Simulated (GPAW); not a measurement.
# Near-edge structure at the Nb L₃ edge of NbRh3 (Pm-3m)

What does one-electron theory with a core hole give for the Nb L₃ edge of NbRh3 (Pm-3m)?

Main program and level: GPAW 26.7.0; X-ray absorption from dipole matrix elements to empty bands, plane-wave PAW LDA.

Most raw output is cut from this account.

**1. The structure**

Symmetry: Pm-3m, No. 221, cubic system. The conventional cell has a = 3.865 Å, b = 3.865 Å, c = 3.865 Å, α = 90.00°, β = 90.00°, γ = 90.00°. Rh has 8 Rh at 2.73 Å and 4 Nb at 2.73 Å nearest. Nb has 12 Rh at 2.73 Å nearest. Farther neighbours are not listed.

Structure file:

```xyz
4
Lattice="3.8650 0.0000 0.0000 0.0000 3.8650 0.0000 0.0000 0.0000 3.8650" Properties=species:S:1:pos:R:3 pbc="T T T"
Rh    1.9325    1.9325    0.0000
Rh    1.9325    0.0000    1.9325
Rh    0.0000    1.9325    1.9325
Nb    0.0000    0.0000    0.0000
```

**2. The field without a hole**

The ground state comes first: it tells whether the system has a gap, which decides how the excited electron is treated.

The input, scf.py:

```python
import numpy as np
from ase import Atoms
from ase.parallel import parprint, paropen
from gpaw import GPAW, PW, FermiDirac, Mixer, MixerDif, setup_paths
from gpaw.test import gen
setup_paths.insert(0, '.')
gen('Nb', name='nch2p', xcname='LDA', corehole=(2, 1, 0), write_xml=True)
from gpaw.mpi import world
world.barrier()

atoms = Atoms('Rh3Nb',
    cell=[[3.865, 0, 0],
     [0, 3.865, 0],
     [0, 0, 3.865]],
    scaled_positions=[[0.5, 0.5, 0],
     [0.5, 0, 0.5],
     [0, 0.5, 0.5],
     [0, 0, 0]],
    pbc=True)
atoms.calc = calc = GPAW(legacy_gpaw=True, mode=PW(430, force_complex_dtype=True), xc='LDA', setups={3: 'nch2p'},
    kpts={'size': (7, 7, 7), 'gamma': True}, occupations=FermiDirac(0.05),
    charge=0, mixer=Mixer(0.1, 5, 50), maxiter=150,
    convergence={'density': 0.0001, 'eigenstates': 1e-6}, txt='scf.txt')
energy = atoms.get_potential_energy() + calc.get_reference_energy()
ef = calc.get_fermi_level()
out = dict(energy=energy, fermi=ef, forces=atoms.get_forces().tolist())
parprint(f'all-electron energy {energy:.4f} eV, Fermi level {ef:.4f} eV')
ev = np.array([[calc.get_eigenvalues(k, s) for k in range(len(calc.get_ibz_k_points()))] for s in range(calc.get_number_of_spins())])
out['homo'], out['lumo'], out['counts'] = ev[ev < ef].max(), ev[ev > ef].min(), sorted(set((ev < ef).sum((0, 2)).tolist()))
out['filled'] = (ev[:, 0] < ef).sum(1).tolist()
import json
with paropen('out.json', 'w') as f:
    json.dump(out, f)
```

The run is started by

```console
$ OMP_NUM_THREADS=1 mpirun -n 4 gpaw python scf.py
```

The job ended after 7 s (4 MPI ranks of AMD EPYC 9R14 (Zen 4), shared host; peak memory 0.19 GiB).

The mesh shows no gap, so the system is treated as a metal and the core electron is put at the Fermi level (neutral cell).

**3. Spectrum without a core hole, Nb atom 4**

This cheap baseline ignores the attraction of the hole: it shows the absorber's empty states as they are in the ground state. The data set with a hole of occupation 0 only carries the core orbital.

The absorber has 12 Rh at 2.73 Å (cuboctahedral, site symmetry m-3m).

The input, xas.py:

```python
import numpy as np
from ase import Atoms
from ase.parallel import parprint, paropen
from gpaw import GPAW, PW, FermiDirac, Mixer, MixerDif, setup_paths
from gpaw.test import gen
setup_paths.insert(0, '.')
gen('Nb', name='nch2p', xcname='LDA', corehole=(2, 1, 0), write_xml=True)
from gpaw.mpi import world
world.barrier()

atoms = Atoms('Rh3Nb',
    cell=[[3.865, 0, 0],
     [0, 3.865, 0],
     [0, 0, 3.865]],
    scaled_positions=[[0.5, 0.5, 0],
     [0.5, 0, 0.5],
     [0, 0.5, 0.5],
     [0, 0, 0]],
    pbc=True)
atoms.calc = calc = GPAW(legacy_gpaw=True, mode=PW(430, force_complex_dtype=True), xc='LDA', setups={3: 'nch2p'},
    kpts={'size': (9, 9, 9), 'gamma': True}, occupations=FermiDirac(0.1),
    charge=0, mixer=Mixer(0.1, 5, 50), maxiter=150,
    convergence={'density': 0.0001, 'eigenstates': 1e-6}, txt='scf.txt')
energy = atoms.get_potential_energy() + calc.get_reference_energy()
ef = calc.get_fermi_level()
out = dict(energy=energy, fermi=ef, forces=atoms.get_forces().tolist())
parprint(f'all-electron energy {energy:.4f} eV, Fermi level {ef:.4f} eV')
ev = np.array([[calc.get_eigenvalues(k, s) for k in range(len(calc.get_ibz_k_points()))] for s in range(calc.get_number_of_spins())])
out['homo'], out['lumo'], out['counts'] = ev[ev < ef].max(), ev[ev > ef].min(), sorted(set((ev < ef).sum((0, 2)).tolist()))
out['filled'] = (ev[:, 0] < ef).sum(1).tolist()

from ase.units import Ha
from gpaw.xas import dipole_matrix_elements
nb = int(calc.get_number_of_electrons() / 2) + 58
top = nb
nscf = calc.fixed_density(kpts={'size': (7, 7, 7), 'gamma': True},
    convergence={'eigenstates': 1.0}, txt='nscf.txt')
nscf.diagonalize_full_hamiltonian(nbands=nb)
cell = atoms.cell.array
ops = [cell.T @ U.T @ np.linalg.inv(cell.T) for U in nscf.wfs.kd.symmetry.op_scc]
E = np.arange(-25, 34, 0.1)
fwhm = np.interp(E, [4, 25], [1.66, 3.5])
Y, X, zero, highest = 0, 0, 1e9, 1e9
for spin in range(nscf.get_number_of_spins()):
    wfs = nscf.wfs
    mine = wfs.bd.get_slice()  # this rank's bands
    A = dipole_matrix_elements(wfs.setups[3])
    eps = np.zeros((wfs.kd.nibzkpts, nb))
    d = np.zeros((3, A.shape[1], wfs.kd.nibzkpts, nb), complex)
    for kpt in wfs.kpt_u:
        if kpt.s == spin and 3 in kpt.P_ani:
            eps[kpt.k, mine] = kpt.eps_n * Ha
            d[:, :, kpt.k, mine] = (kpt.weight * wfs.nspins / 2) ** 0.5 * np.inner(A, kpt.P_ani[3])
    world.sum(eps)
    world.sum(d)
    T = np.einsum('amkn,bmkn->abkn', d, d.conj()).real
    T = sum(np.einsum('ai,ijkn,bj->abkn', R, T, R) for R in ops) / len(ops)
    empty = eps > ef
    zero, highest = min(zero, eps[empty].min()), min(highest, eps[:, top - 1].min())
    lines = [(eps, T, empty)] if spin == 0 else lines + [(eps, T, empty)]
for eps, T, empty in lines:
    f = np.einsum('aakn->akn', T).reshape(3, -1)
    x = eps.ravel() - zero
    w = np.interp(x, E, fwhm) / 2.35482
    g = np.exp(-0.5 * ((E[:, None] - x) / w) ** 2) / (w * (2 * np.pi) ** 0.5)
    Y = Y + (f * empty.ravel()) @ g.T
    X = X + (f * ~empty.ravel()) @ g.T
out.update(E=E.round(2).tolist(), xas=Y.tolist(), xes=X.tolist(), zero=zero, valid=highest - zero, nk=len(eps), nb=nb)
for i in range(0, len(E), 10):
    parprint(f'{E[i]:7.2f}', *(f'{v:10.3e}' for v in Y[:, i]))
import json
with paropen('out.json', 'w') as f:
    json.dump(out, f)
```

The run is started by

```console
$ OMP_NUM_THREADS=1 mpirun -n 4 gpaw python xas.py
```

It took 18 s on 4 MPI ranks; peak memory 0.36 GiB.

The Nb L₃ spectrum, Nb atom 4, no core hole (energy from the lowest empty level; intensity scaled to a mean of 1 over the first 20 eV):

```
E (eV)  intensity
  -2.0       0.00
  -1.4       0.01
  -0.8       0.09
  -0.2       0.42
   0.4       1.40
   1.0       2.94
   1.6       3.89
   2.2       3.55
   2.8       2.55
   3.4       1.60
   4.0       0.98
   4.6       0.80
   5.2       0.89
   5.8       0.89
   6.4       0.73
   7.0       0.56
   7.6       0.44
   8.2       0.43
   8.8       0.49
   9.4       0.58
  10.0       0.59
  10.6       0.53
  11.2       0.46
  11.8       0.43
  12.4       0.45
  13.0       0.51
  13.6       0.60
  14.2       0.70
  14.8       0.81
  15.4       0.88
  16.0       0.89
  16.6       0.83
  17.2       0.72
  17.8       0.60
  18.4       0.50
  19.0       0.43
  19.6       0.40
  20.2       0.42
  20.8       0.47
  21.4       0.52
  22.0       0.55
  22.6       0.54
  23.2       0.50
  23.8       0.45
  24.4       0.40
  25.0       0.38
  25.6       0.38
  26.2       0.41
  26.8       0.47
  27.4       0.53
  28.0       0.60
  28.6       0.67
  29.2       0.72
  29.8       0.73
  30.4       0.70
  31.0       0.64
  31.6       0.56
```

Main maxima below 30 eV (height): 1.8 eV (3.91), 5.6 eV (0.91), 9.8 eV (0.60), 15.8 eV (0.89), 22.2 eV (0.55) and 29.8 eV (0.73). At an L edge the dipole rule selects empty d (and weakly s) states on the absorber, and the strong line at the onset measures the empty part of its d band.

The same matrix elements for filled bands give the Nb L₃ emission of Nb atom 4 (ground-state approximation; energy from the lowest empty level, largest value 1):

```
E (eV)  emission
-24.00      0.00
-23.25      0.00
-22.50      0.00
-21.75      0.00
-21.00      0.00
-20.25      0.00
-19.50      0.00
-18.75      0.00
-18.00      0.00
-17.25      0.00
-16.50      0.00
-15.75      0.00
-15.00      0.00
-14.25      0.00
-13.50      0.00
-12.75      0.00
-12.00      0.00
-11.25      0.00
-10.50      0.00
 -9.75      0.00
 -9.00      0.00
 -8.25      0.00
 -7.50      0.01
 -6.75      0.07
 -6.00      0.28
 -5.25      0.62
 -4.50      0.76
 -3.75      0.73
 -3.00      0.83
 -2.25      0.99
 -1.50      0.92
 -0.75      0.67
  0.00      0.32
  0.75      0.07
  1.50      0.01
  2.25      0.00
  3.00      0.00
```

Emission maxima: -2.0 eV (1.00).

**4. Reference energy of the supercell**

The photon energy needs a difference of total energies, so the cell and mesh of the coming hole run are first run without a hole.

Changes to scf.py since step 2:

```diff
@@ -10,13 +10,17 @@
 
-atoms = Atoms('Rh3Nb',
-    cell=[[3.865, 0, 0],
-     [0, 3.865, 0],
-     [0, 0, 3.865]],
-    scaled_positions=[[0.5, 0.5, 0],
+atoms = Atoms('Rh6Nb2',
+    cell=[[3.865, 0, 3.865],
+     [0, 3.865, 3.865],
+     [-3.865, -3.865, 0]],
+    scaled_positions=[[0, 0, 0.5],
+     [0.5, 0.5, 0],
+     [0.5, 0, 0],
+     [0, 0.5, 0.5],
+     [0, 0.5, 0],
      [0.5, 0, 0.5],
-     [0, 0.5, 0.5],
-     [0, 0, 0]],
+     [0, 0, 0],
+     [0.5, 0.5, 0.5]],
     pbc=True)
-atoms.calc = calc = GPAW(legacy_gpaw=True, mode=PW(430, force_complex_dtype=True), xc='LDA', setups={3: 'nch2p'},
-    kpts={'size': (7, 7, 7), 'gamma': True}, occupations=FermiDirac(0.05),
+atoms.calc = calc = GPAW(legacy_gpaw=True, mode=PW(430, force_complex_dtype=True), xc='LDA', setups={6: 'nch2p'},
+    kpts={'size': (6, 6, 6), 'gamma': True}, occupations=FermiDirac(0.1),
     charge=0, mixer=Mixer(0.1, 5, 50), maxiter=150,
```

The run is started by

```console
$ OMP_NUM_THREADS=1 mpirun -n 4 gpaw python scf.py
```

Wall time 20 s (4 MPI ranks); peak memory 0.26 GiB; 79 s of CPU time.

Reference energy: -987725.536 eV with the cores included.

**5. Spectrum with XCH, Nb atom 4**

The holes are 5.5 Å apart. In GPAW the data set carries the hole's charge, so charge=0 means a charged cell and charge=-1 a neutral one. The excited electron is kept in the cell, where it fills the lowest empty states and screens the hole. After the field has converged, empty bands are computed with the density fixed and the dipole matrix elements are summed.

Changes to xas.py since step 3:

```diff
@@ -6,3 +6,3 @@
 setup_paths.insert(0, '.')
-gen('Nb', name='nch2p', xcname='LDA', corehole=(2, 1, 0), write_xml=True)
+gen('Nb', name='fch2p', xcname='LDA', corehole=(2, 1, 1), write_xml=True)
 from gpaw.mpi import world
@@ -10,14 +10,18 @@
 
-atoms = Atoms('Rh3Nb',
-    cell=[[3.865, 0, 0],
-     [0, 3.865, 0],
-     [0, 0, 3.865]],
-    scaled_positions=[[0.5, 0.5, 0],
+atoms = Atoms('Rh6Nb2',
+    cell=[[3.865, 0, 3.865],
+     [0, 3.865, 3.865],
+     [-3.865, -3.865, 0]],
+    scaled_positions=[[0, 0, 0.5],
+     [0.5, 0.5, 0],
+     [0.5, 0, 0],
+     [0, 0.5, 0.5],
+     [0, 0.5, 0],
      [0.5, 0, 0.5],
-     [0, 0.5, 0.5],
-     [0, 0, 0]],
+     [0, 0, 0],
+     [0.5, 0.5, 0.5]],
     pbc=True)
-atoms.calc = calc = GPAW(legacy_gpaw=True, mode=PW(430, force_complex_dtype=True), xc='LDA', setups={3: 'nch2p'},
-    kpts={'size': (9, 9, 9), 'gamma': True}, occupations=FermiDirac(0.1),
-    charge=0, mixer=Mixer(0.1, 5, 50), maxiter=150,
+atoms.calc = calc = GPAW(legacy_gpaw=True, mode=PW(430, force_complex_dtype=True), xc='LDA', setups={6: 'fch2p'},
+    kpts={'size': (6, 6, 6), 'gamma': True}, occupations=FermiDirac(0.1),
+    charge=-1, mixer=Mixer(0.1, 5, 50), maxiter=150,
     convergence={'density': 0.0001, 'eigenstates': 1e-6}, txt='scf.txt')
@@ -33,10 +37,9 @@
 from gpaw.xas import dipole_matrix_elements
-nb = int(calc.get_number_of_electrons() / 2) + 58
-top = nb
-nscf = calc.fixed_density(kpts={'size': (7, 7, 7), 'gamma': True},
-    convergence={'eigenstates': 1.0}, txt='nscf.txt')
-nscf.diagonalize_full_hamiltonian(nbands=nb)
+nb = int(calc.get_number_of_electrons() / 2) + 112
+top, nb = nb, nb + 8 + nb // 12
+nscf = calc.fixed_density(kpts={'size': (6, 6, 6), 'gamma': True}, nbands=nb,
+    convergence={'bands': top, 'eigenstates': 5e-3}, maxiter=60, txt='nscf.txt')
 cell = atoms.cell.array
 ops = [cell.T @ U.T @ np.linalg.inv(cell.T) for U in nscf.wfs.kd.symmetry.op_scc]
-E = np.arange(-25, 34, 0.1)
+E = np.arange(-6, 34, 0.1)
 fwhm = np.interp(E, [4, 25], [1.66, 3.5])
@@ -46,3 +49,3 @@
     mine = wfs.bd.get_slice()  # this rank's bands
-    A = dipole_matrix_elements(wfs.setups[3])
+    A = dipole_matrix_elements(wfs.setups[6])
     eps = np.zeros((wfs.kd.nibzkpts, nb))
@@ -50,5 +53,5 @@
     for kpt in wfs.kpt_u:
-        if kpt.s == spin and 3 in kpt.P_ani:
+        if kpt.s == spin and 6 in kpt.P_ani:
             eps[kpt.k, mine] = kpt.eps_n * Ha
-            d[:, :, kpt.k, mine] = (kpt.weight * wfs.nspins / 2) ** 0.5 * np.inner(A, kpt.P_ani[3])
+            d[:, :, kpt.k, mine] = (kpt.weight * wfs.nspins / 2) ** 0.5 * np.inner(A, kpt.P_ani[6])
     world.sum(eps)
```

The run is started by

```console
$ OMP_NUM_THREADS=1 mpirun -n 4 gpaw python xas.py
```

It took 38 s on 4 MPI ranks; peak memory 0.34 GiB.

The Nb L₃ spectrum, Nb atom 4, excited-electron core hole (neutral cell) (energy from the lowest empty level; intensity scaled to a mean of 1 over the first 20 eV):

```
E (eV)  intensity
  -2.0       0.01
  -1.4       0.11
  -0.8       0.64
  -0.2       2.08
   0.4       3.85
   1.0       4.53
   1.6       3.86
   2.2       2.56
   2.8       1.42
   3.4       0.78
   4.0       0.63
   4.6       0.71
   5.2       0.73
   5.8       0.65
   6.4       0.54
   7.0       0.42
   7.6       0.39
   8.2       0.46
   8.8       0.56
   9.4       0.60
  10.0       0.55
  10.6       0.47
  11.2       0.43
  11.8       0.45
  12.4       0.52
  13.0       0.62
  13.6       0.73
  14.2       0.83
  14.8       0.90
  15.4       0.91
  16.0       0.86
  16.6       0.75
  17.2       0.63
  17.8       0.52
  18.4       0.43
  19.0       0.39
  19.6       0.40
  20.2       0.45
  20.8       0.51
  21.4       0.55
  22.0       0.57
  22.6       0.54
  23.2       0.49
  23.8       0.44
  24.4       0.40
  25.0       0.40
  25.6       0.42
  26.2       0.47
  26.8       0.54
  27.4       0.61
  28.0       0.67
  28.6       0.72
  29.2       0.74
  29.8       0.72
  30.4       0.66
  31.0       0.58
  31.6       0.50
```

Main maxima below 30 eV (height): 1.0 eV (4.53), 5.0 eV (0.74), 9.4 eV (0.60), 15.2 eV (0.92), 22.0 eV (0.57) and 29.2 eV (0.74). 

**6. Cell without a hole, the energy reference**

The cell changes for the next run, so it gets a reference energy of its own.

Changes to scf.py since step 4:

```diff
@@ -10,16 +10,12 @@
 
-atoms = Atoms('Rh6Nb2',
-    cell=[[3.865, 0, 3.865],
-     [0, 3.865, 3.865],
-     [-3.865, -3.865, 0]],
-    scaled_positions=[[0, 0, 0.5],
-     [0.5, 0.5, 0],
-     [0.5, 0, 0],
+atoms = Atoms('Rh3Nb',
+    cell=[[3.865, 0, 0],
+     [0, 3.865, 0],
+     [0, 0, 3.865]],
+    scaled_positions=[[0.5, 0.5, 0],
+     [0.5, 0, 0.5],
      [0, 0.5, 0.5],
-     [0, 0.5, 0],
-     [0.5, 0, 0.5],
-     [0, 0, 0],
-     [0.5, 0.5, 0.5]],
+     [0, 0, 0]],
     pbc=True)
-atoms.calc = calc = GPAW(legacy_gpaw=True, mode=PW(430, force_complex_dtype=True), xc='LDA', setups={6: 'nch2p'},
+atoms.calc = calc = GPAW(legacy_gpaw=True, mode=PW(430, force_complex_dtype=True), xc='LDA', setups={3: 'nch2p'},
     kpts={'size': (6, 6, 6), 'gamma': True}, occupations=FermiDirac(0.1),
```

The run is started by

```console
$ OMP_NUM_THREADS=1 mpirun -n 4 gpaw python scf.py
```

It took 6.6 s on 4 MPI ranks; peak memory 0.19 GiB; 25 s of CPU time.

**7. Spectrum with XCH, Nb atom 4**

A smaller cell brings the holes closer; here they are 3.9 Å apart.

Changed against the first core-hole run: supercell atoms from 8 to 4.

Changes to xas.py since step 5:

```diff
@@ -10,16 +10,12 @@
 
-atoms = Atoms('Rh6Nb2',
-    cell=[[3.865, 0, 3.865],
-     [0, 3.865, 3.865],
-     [-3.865, -3.865, 0]],
-    scaled_positions=[[0, 0, 0.5],
-     [0.5, 0.5, 0],
-     [0.5, 0, 0],
+atoms = Atoms('Rh3Nb',
+    cell=[[3.865, 0, 0],
+     [0, 3.865, 0],
+     [0, 0, 3.865]],
+    scaled_positions=[[0.5, 0.5, 0],
+     [0.5, 0, 0.5],
      [0, 0.5, 0.5],
-     [0, 0.5, 0],
-     [0.5, 0, 0.5],
-     [0, 0, 0],
-     [0.5, 0.5, 0.5]],
+     [0, 0, 0]],
     pbc=True)
-atoms.calc = calc = GPAW(legacy_gpaw=True, mode=PW(430, force_complex_dtype=True), xc='LDA', setups={6: 'fch2p'},
+atoms.calc = calc = GPAW(legacy_gpaw=True, mode=PW(430, force_complex_dtype=True), xc='LDA', setups={3: 'fch2p'},
     kpts={'size': (6, 6, 6), 'gamma': True}, occupations=FermiDirac(0.1),
@@ -37,6 +33,7 @@
 from gpaw.xas import dipole_matrix_elements
-nb = int(calc.get_number_of_electrons() / 2) + 112
-top, nb = nb, nb + 8 + nb // 12
-nscf = calc.fixed_density(kpts={'size': (6, 6, 6), 'gamma': True}, nbands=nb,
-    convergence={'bands': top, 'eigenstates': 5e-3}, maxiter=60, txt='nscf.txt')
+nb = int(calc.get_number_of_electrons() / 2) + 58
+top = nb
+nscf = calc.fixed_density(kpts={'size': (7, 7, 7), 'gamma': True},
+    convergence={'eigenstates': 1.0}, txt='nscf.txt')
+nscf.diagonalize_full_hamiltonian(nbands=nb)
 cell = atoms.cell.array
@@ -49,3 +46,3 @@
     mine = wfs.bd.get_slice()  # this rank's bands
-    A = dipole_matrix_elements(wfs.setups[6])
+    A = dipole_matrix_elements(wfs.setups[3])
     eps = np.zeros((wfs.kd.nibzkpts, nb))
@@ -53,5 +50,5 @@
     for kpt in wfs.kpt_u:
-        if kpt.s == spin and 6 in kpt.P_ani:
+        if kpt.s == spin and 3 in kpt.P_ani:
             eps[kpt.k, mine] = kpt.eps_n * Ha
-            d[:, :, kpt.k, mine] = (kpt.weight * wfs.nspins / 2) ** 0.5 * np.inner(A, kpt.P_ani[6])
+            d[:, :, kpt.k, mine] = (kpt.weight * wfs.nspins / 2) ** 0.5 * np.inner(A, kpt.P_ani[3])
     world.sum(eps)
```

The run is started by

```console
$ OMP_NUM_THREADS=1 mpirun -n 4 gpaw python xas.py
```

Elapsed: 15 s, on 4 MPI ranks; peak memory 0.36 GiB.

These settings depart from the first run's and aren't meant as converged.

The scaled spectrum changes by 5 % r.m.s. The highest intensity below 24 eV stays at 1.0 eV.

```
E (eV)  first run  this run
  -2.0       0.01      0.01
  -0.5       1.26      1.40
   1.0       4.53      4.57
   2.5       1.94      1.73
   4.0       0.63      0.78
   5.5       0.70      0.68
   7.0       0.42      0.41
   8.5       0.51      0.54
  10.0       0.55      0.53
  11.5       0.43      0.47
  13.0       0.62      0.67
  14.5       0.87      0.85
  16.0       0.86      0.82
  17.5       0.57      0.58
  19.0       0.39      0.41
  20.5       0.48      0.50
  22.0       0.57      0.58
  23.5       0.47      0.46
  25.0       0.40      0.40
  26.5       0.50      0.52
  28.0       0.67      0.70
  29.5       0.73      0.73
  31.0       0.58      0.56
```

**8. What the core hole does**

Both curves are counted from their own zero, so only the shift of weight within the empty states shows.

```
E (eV)  no hole   XCH
  -2.0     0.00  0.01
  -1.0     0.05  0.38
   0.0     0.66  2.71
   1.0     2.94  4.53
   2.0     3.79  3.01
   3.0     2.21  1.14
   4.0     0.98  0.63
   5.0     0.85  0.74
   6.0     0.85  0.62
   7.0     0.56  0.42
   8.0     0.42  0.43
   9.0     0.52  0.58
  10.0     0.59  0.55
  11.0     0.48  0.43
  12.0     0.43  0.47
  13.0     0.51  0.62
  14.0     0.67  0.80
  15.0     0.84  0.91
  16.0     0.89  0.86
  17.0     0.76  0.67
  18.0     0.57  0.48
  19.0     0.43  0.39
  20.0     0.41  0.43
  21.0     0.49  0.53
  22.0     0.55  0.57
  23.0     0.52  0.51
  24.0     0.43  0.42
  25.0     0.38  0.40
  26.0     0.40  0.45
  27.0     0.49  0.56
  28.0     0.60  0.67
  29.0     0.70  0.74
  30.0     0.73  0.70
  31.0     0.64  0.58
  32.0     0.51  0.46
```

With each curve scaled to its own mean, the area from −2 to 6 eV with the hole is 13.5 against 11.9, and the centre of weight from −1 to 20 eV moves by -0.7 eV (first and strongest maxima below 20 eV: 1.8 eV (3.91), 5.6 eV (0.91) and 15.8 eV (0.89) without the hole, 1.0 eV (4.53), 5.0 eV (0.74) and 15.2 eV (0.92) with it); the shape changes all the same, by 48 % r.m.s.

**9. What came out**

| Property | Result |
| --- | --- |
| absorber and edge | Nb L₃, atom 4 of the ground-state input (counted from 1) |
| surroundings | 12 Rh at 2.73 Å (cuboctahedral, site symmetry m-3m) |
| highest intensity below 24 eV | 1.0 eV above the zero, height 4.53 |

What this shows: The Nb L₃ edge of atom 4, with 12 Rh at 2.73 Å (cuboctahedral, site symmetry m-3m), has its highest intensity of the first 24 eV at 1.0 eV above the zero, 4.5 times the mean level of the first 20 eV (Gaussian full width 1.66 eV up to 4 eV, rising linearly to 3.5 eV at 25 eV). With each curve scaled to its own mean, the area from −2 to 6 eV with the hole is 13.5 against 11.9, and the centre of weight from −1 to 20 eV moves by -0.7 eV (first and strongest maxima below 20 eV: 1.8 eV (3.91), 5.6 eV (0.91) and 15.8 eV (0.89) without the hole, 1.0 eV (4.53), 5.0 eV (0.74) and 15.2 eV (0.92) with it); the shape changes all the same, by 48 % r.m.s. A cell with holes 3.9 Å apart changes the curve by 5 % r.m.s. (5 % after the best shift). Only the L₃ part is meant: spin–orbit coupling of the core level isn't computed and the L₂ copy isn't added. The script folds with a Gaussian, whereas the core hole's own line is a Lorentzian, so the onset is too steep and the first peak too high. The holes are only 5.5 Å apart, so the shape is probably not converged with cell size; no larger cell was run here. Lifetime broadening is put in by hand, and intensities beyond about 20 eV depend on it and on the partial waves; weight that the partial waves miss at high energy is lost. The structure is a published determination, not relaxed.

[Logs are printed without paths, hosts, clocks, repeated set-up lines and the standing remarks that a program may print on its own settings, such as how far it seeks lower states.]

[Hosts, paths, dates, database ids (printed as entryN), source tags and the programs' standing remarks are cut or masked in the printed files.]

[Lists of maxima count a maximum above −3 eV only where it reaches 4 % of the highest in the window and stands out from its surroundings by 2 % of it (1.5 % where it reaches 55 %); shoulders and weaker maxima are passed over, and of the rest the first, up to two pre-edge ones and the few strongest are named.]
